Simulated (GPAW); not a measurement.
# Cu2Se (Fm-3m): the Se K absorption edge

Aim: the dependence of the Se K near-edge features of Cu2Se (Fm-3m) on volume.

Program: GPAW 26.7.0. Level of theory: X-ray absorption from dipole matrix elements to empty bands, plane-wave PAW LDA. Results are calculated unless marked as measured.

## Step 1: The starting structure

Symmetry: Fm-3m, No. 225, cubic system. The conventional cell has a = 5.802 Å, b = 5.802 Å, c = 5.802 Å, α = 90.00°, β = 90.00°, γ = 90.00°. Se has 8 Cu at 2.51 Å nearest. Cu has 4 Se at 2.51 Å nearest. Farther neighbours and most contacts between anions are not listed.

Coordinates:

```cif
data_structure
_symmetry_space_group_name_H-M 'P 1'
_symmetry_Int_Tables_number 1
_cell_length_a 4.1026
_cell_length_b 4.1026
_cell_length_c 4.1026
_cell_angle_alpha 60.000
_cell_angle_beta 60.000
_cell_angle_gamma 60.000
_cell_volume 48.83
loop_
_atom_site_label
_atom_site_type_symbol
_atom_site_fract_x
_atom_site_fract_y
_atom_site_fract_z
_atom_site_occupancy
Se1 Se 0.00000 0.00000 0.00000 1
Cu2 Cu 0.25000 0.25000 0.25000 1
Cu3 Cu 0.75000 0.75000 0.75000 1
```

## Step 2: The field without a hole

The ground state comes first: it tells whether the system has a gap, which decides how the excited electron is treated.

scf.py reads:

```python
import numpy as np
from ase import Atoms
from ase.parallel import parprint, paropen
from gpaw import GPAW, PW, FermiDirac, Mixer, MixerDif, setup_paths
from gpaw.test import gen
setup_paths.insert(0, '.')
gen('Se', name='nch1s', xcname='LDA', corehole=(1, 0, 0), write_xml=True)
from gpaw.mpi import world
world.barrier()

atoms = Atoms('SeCu2',
    cell=[[0, 2.901009, 2.901009],
     [2.901009, 0, 2.901009],
     [2.901009, 2.901009, 0]],
    scaled_positions=[[0, 0, 0],
     [0.25, 0.25, 0.25],
     [0.75, 0.75, 0.75]],
    pbc=True)
atoms.calc = calc = GPAW(legacy_gpaw=True, mode=PW(430), xc='LDA', setups={0: 'nch1s'},
    kpts={'size': (7, 7, 7), 'gamma': True}, occupations=FermiDirac(0.05),
    charge=0, mixer=Mixer(0.1, 5, 50), maxiter=150,
    convergence={'density': 0.0001}, txt='scf.txt')
energy = atoms.get_potential_energy() + calc.get_reference_energy()
ef = calc.get_fermi_level()
out = dict(energy=energy, fermi=ef, forces=atoms.get_forces().tolist())
parprint(f'all-electron energy {energy:.4f} eV, Fermi level {ef:.4f} eV')
ev = np.array([[calc.get_eigenvalues(k, s) for k in range(len(calc.get_ibz_k_points()))] for s in range(calc.get_number_of_spins())])
out['homo'], out['lumo'], out['counts'] = ev[ev < ef].max(), ev[ev > ef].min(), sorted(set((ev < ef).sum((0, 2)).tolist()))
out['filled'] = (ev[:, 0] < ef).sum(1).tolist()
import json
with paropen('out.json', 'w') as f:
    json.dump(out, f)
```

Started as:

```console
OMP_NUM_THREADS=1 mpirun -n 2 gpaw python scf.py
```

Numbers of over 12 decimals in the logs are rounded to 6 here.

Log:

```text
Input parameters:
  convergence: {density: 0.0001}
  kpts: {gamma: True,
         size: (7, 7, 7)}
  maxiter: 150
  mixer: {backend: pulay,
          beta: 0.1,
          method: separate,
          nmaxold: 5,
          weight: 50}
  mode: {ecut: 430.0,
         name: pw}
  occupations: {fixmagmom: False,
                name: fermi-dirac,
                width: 0.05}
  setups: {0: nch1s}

Initialize ...

[... PAW data sets ...]

Reference energy: -155919.367729  # eV

Spin-paired calculation

[... convergence settings ...]
Symmetries present (total): 48
  [... symmetry matrices ...]

343 k-points: 7 x 7 x 7 Monkhorst-Pack grid
20 k-points in the irreducible part of the Brillouin zone
       k-points in crystal coordinates                weights
   0:     0.00000000    0.00000000    0.00000000          1/343
   1:     0.14285714    0.14285714    0.00000000          6/343
   2:     0.14285714    0.14285714    0.14285714          8/343
   3:     0.28571429    0.14285714    0.14285714         12/343
   4:     0.28571429    0.28571429    0.00000000          6/343
   5:     0.28571429    0.28571429    0.14285714         24/343
   6:     0.28571429    0.28571429    0.28571429          8/343
   7:     0.42857143   -0.28571429   -0.28571429         12/343
   8:     0.42857143    0.28571429   -0.42857143         48/343
   9:     0.42857143    0.28571429   -0.28571429         24/343
          ...
  19:     0.42857143    0.42857143    0.42857143          8/343

Wave functions: Plane wave expansion
  Cutoff energy: 430.000 eV
  Number of coefficients (min, max): 965, 999
  Pulay-stress correction: 0.000000 eV/Ang^3 (de/decut=0.000000)
  Using FFTW library
  Wavefunction extrapolation:
    Improved wavefunction reuse through dual PAW basis

Occupation numbers: Fermi-Dirac:
  width: 0.0500  # eV

Eigensolver
   Davidson(niter=2)

Densities:
  Coarse grid: 20*20*20 grid
  Fine grid: 40*40*40 grid
  Total Charge: 0.000000

Density mixing:
  Method: separate
  Backend: pulay
  Linear mixing parameter: 0.1
  old densities: 5
  Width of damping distribution: 1.1
  Damping of long wavelength oscillations: 50

[... Hamiltonian set-up ...]
Number of atoms: 3
Number of atomic orbitals: 22
Number of bands in calculation: 21
Number of valence electrons: 28
Bands to converge: occupied

... initialized

Initializing position-dependent things.

Density initialized from atomic densities
Creating initial wave functions:
  21 bands from LCAO basis set

                     Cu

            Cu

       Se

Atomic positions and initial magnetic moments

Positions:
   0 Se     0.000000    0.000000    0.000000    ( 0.0000,  0.0000,  0.0000)
   1 Cu     1.450505    1.450505    1.450505    ( 0.0000,  0.0000,  0.0000)
   2 Cu     4.351514    4.351514    4.351514    ( 0.0000,  0.0000,  0.0000)

Unit cell:
           periodic     x           y           z      points  spacing
  1. axis:    yes    0.000000    2.901009    2.901009    20     0.1675
  2. axis:    yes    2.901009    0.000000    2.901009    20     0.1675
  3. axis:    yes    2.901009    2.901009    0.000000    20     0.1675

  Lengths:   4.102646   4.102646   4.102646
  Angles:   60.000000  60.000000  60.000000

Effective grid spacing dv^(1/3) = 0.1828

iter:   1   -14.163542
iter:   2   -13.480680   -1.47  -1.38
iter:   3   -13.201589   -1.20  -1.53
iter:   4   -13.230610   -1.94  -1.73
iter:   5   -13.167572   -2.48  -1.77
iter:   6   -13.171856   -1.99  -2.30
iter:   7   -13.155344   -3.22  -2.35
iter:   8   -13.153207   -3.39  -2.79
iter:   9   -13.153224c  -5.09  -3.55
iter:  10   -13.153281c  -5.35  -3.68
iter:  11   -13.153234c  -5.61  -3.83
iter:  12   -13.153237c  -7.46c -4.55c

Converged after 12 iterations.

Dipole moment: (0.000000, 0.000000, 0.000000) |e|*Ang

Energy contributions relative to reference atoms: (reference = -155919.367729)

Kinetic:         -5.069989
Potential:       +2.713491
External:        +0.000000
XC:             -10.916390
Entropy (-ST):   -0.004021
Local:           +0.121661
SIC:             +0.000000
--------------------------
Free energy:    -13.155247
Extrapolated:   -13.153237

Showing only first 2 kpts
 Kpt  Band  Eigenvalues  Occupancy
  0    12      7.15679    0.34894
  0    13      7.15679    0.34894
  0    14      7.15679    0.34894
  0    15     10.21505    0.00000

  1    12      6.55355    1.99995
  1    13      6.55355    1.99995
  1    14      7.95839    0.00000
  1    15      9.46583    0.00000

Fermi level: 7.07908

No gap
No difference between direct/indirect transitions

Forces in eV/Ang:
  0 Se    0.00000    0.00000   -0.00000
  1 Cu    0.00000   -0.00000    0.00000
  2 Cu    0.00000    0.00000    0.00000
Scalar-relativistic atomic LDA calculation for Se (Selenium, Z=34)
Core hole in 1s state (1s occupation: 2.0)
600 radial gridpoints.
|------------------------------------------------|
|------------------------------------------------|
[... the atom generator's iteration count ...]

Energy contributions:
-------------------------
Kinetic:    +2473.673807
XC:           -84.568572
Potential:  -4815.191637
-------------------------
Total:      -2426.086403

state      eigenvalue         ekin         rmax
-----------------------------------------------
1s^2.0 :  -458.454063   585.610500        0.029
2s^2.0 :   -58.944272   113.958427        0.165
2p^6.0 :   -51.926385   111.024402        0.132
3s^2.0 :    -7.811225    26.858720        0.503
3p^6.0 :    -5.612216    24.321149        0.500
3d^10.0:    -1.962010    19.216000        0.451
4s^2.0 :    -0.642093     3.714776        1.502
4p^4.0 :    -0.244602     2.288913        1.798
-----------------------------------------------
(units: Bohr and Hartree)

Generating PAW setup
Kinetic energy of the core from tauc = 2487.595922
Cutoffs:
rc(s)=1.600
rc(p)=1.900
rc(d)=1.600
rc(vbar)=1.440
rc(comp)=1.600
rc(nct)=1.900

Kinetic energy of the core states: 2457.088603
Charge: 0.0
Core electrons: 28.0
Valence electrons: 6.0
Pseudo-core charge: 1.089569
Shape function alpha=3.906
Pseudo-electron charge 7.390631
state    eigenvalue         norm
--------------------------------
4s(2) :    -0.642093     1.095786
*s    :     0.357907
4p(4) :    -0.244602     1.027373
*p    :     0.755398
*d    :     0.000000
--------------------------------

Diagonalizing with gridspacing h=0.050

state   all-electron     PAW
-------------------------------
4s:      -0.642093    -0.642657
4p:      -0.244602    -0.244988
*d:                    0.040490
*f:                    0.073581
-------------------------------
all-electron energy -155932.5210 eV, Fermi level 7.0791 eV
```

The job ended after 6.5 s (2 MPI ranks of Arm Neoverse V1, shared host; peak memory 0.17 GiB; 13 s of CPU time).

The mesh shows no gap, so the system is treated as a metal and the core electron is put at the Fermi level (neutral cell).

## Step 3: Reference energy of the supercell

The photon energy needs a difference of total energies, so the cell and mesh of the coming hole run are first run without a hole.

scf.py, as its differences from that of step 2:

```diff
@@ -10,12 +10,21 @@
 
-atoms = Atoms('SeCu2',
-    cell=[[0, 2.901009, 2.901009],
-     [2.901009, 0, 2.901009],
-     [2.901009, 2.901009, 0]],
+atoms = Atoms('Se4Cu8',
+    cell=[[0, -5.802018, 0],
+     [-5.802018, 0, 0],
+     [0, 0, -5.802018]],
     scaled_positions=[[0, 0, 0],
+     [0.5, 0, 0.5],
+     [0, 0.5, 0.5],
+     [0.5, 0.5, 0],
+     [0.75, 0.75, 0.75],
+     [0.25, 0.75, 0.25],
+     [0.75, 0.25, 0.25],
+     [0.25, 0.25, 0.75],
      [0.25, 0.25, 0.25],
-     [0.75, 0.75, 0.75]],
+     [0.75, 0.25, 0.75],
+     [0.25, 0.75, 0.75],
+     [0.75, 0.75, 0.25]],
     pbc=True)
 atoms.calc = calc = GPAW(legacy_gpaw=True, mode=PW(430), xc='LDA', setups={0: 'nch1s'},
-    kpts={'size': (7, 7, 7), 'gamma': True}, occupations=FermiDirac(0.05),
+    kpts={'size': (4, 4, 4), 'gamma': True}, occupations=FermiDirac(0.1),
     charge=0, mixer=Mixer(0.1, 5, 50), maxiter=150,
```

Log:

```text
Input parameters:
  convergence: {density: 0.0001}
  kpts: {gamma: True,
         size: (4, 4, 4)}
  maxiter: 150
  mixer: {backend: pulay,
          beta: 0.1,
          method: separate,
          nmaxold: 5,
          weight: 50}
  mode: {ecut: 430.0,
         name: pw}
  occupations: {fixmagmom: False,
                name: fermi-dirac,
                width: 0.1}
  setups: {0: nch1s}

Initialize ...

[...]
4s(2) :    -0.642093     1.095786
*s    :     0.357907
4p(4) :    -0.244602     1.027373
*p    :     0.755398
*d    :     0.000000
--------------------------------

Diagonalizing with gridspacing h=0.050

state   all-electron     PAW
-------------------------------
4s:      -0.642093    -0.642657
4p:      -0.244602    -0.244988
*d:                    0.040490
*f:                    0.073581
-------------------------------
all-electron energy -623730.1136 eV, Fermi level 7.0870 eV
[key lines of the parts left out:]
Converged after 16 iterations.
Dipole moment: (0.000000, 0.000000, -0.000000) |e|*Ang
Free energy:    -52.669156
Fermi level: 7.08698
```

Wall time 46 s (2 MPI ranks); peak memory 0.27 GiB; 92 s of CPU time.

Reference energy: -623730.114 eV with the cores included.

(Continued in part 2 of 3.)

[Banner, clock and machine lines of the logs are left out without a mark of their own.]

[Logs are printed without paths, hosts, clocks, repeated set-up lines and the standing remarks that a program may print on its own settings, such as how far it seeks lower states.]

[Hosts, paths, dates, database ids (printed as entryN), source tags and the programs' standing remarks are cut or masked in the printed files.]

[Lists of maxima count a maximum above −3 eV only where it reaches 4 % of the highest in the window and stands out from its surroundings by 2 % of it (1.5 % where it reaches 55 %); shoulders and weaker maxima are passed over, and of the rest the first, up to two pre-edge ones and the few strongest are named.]
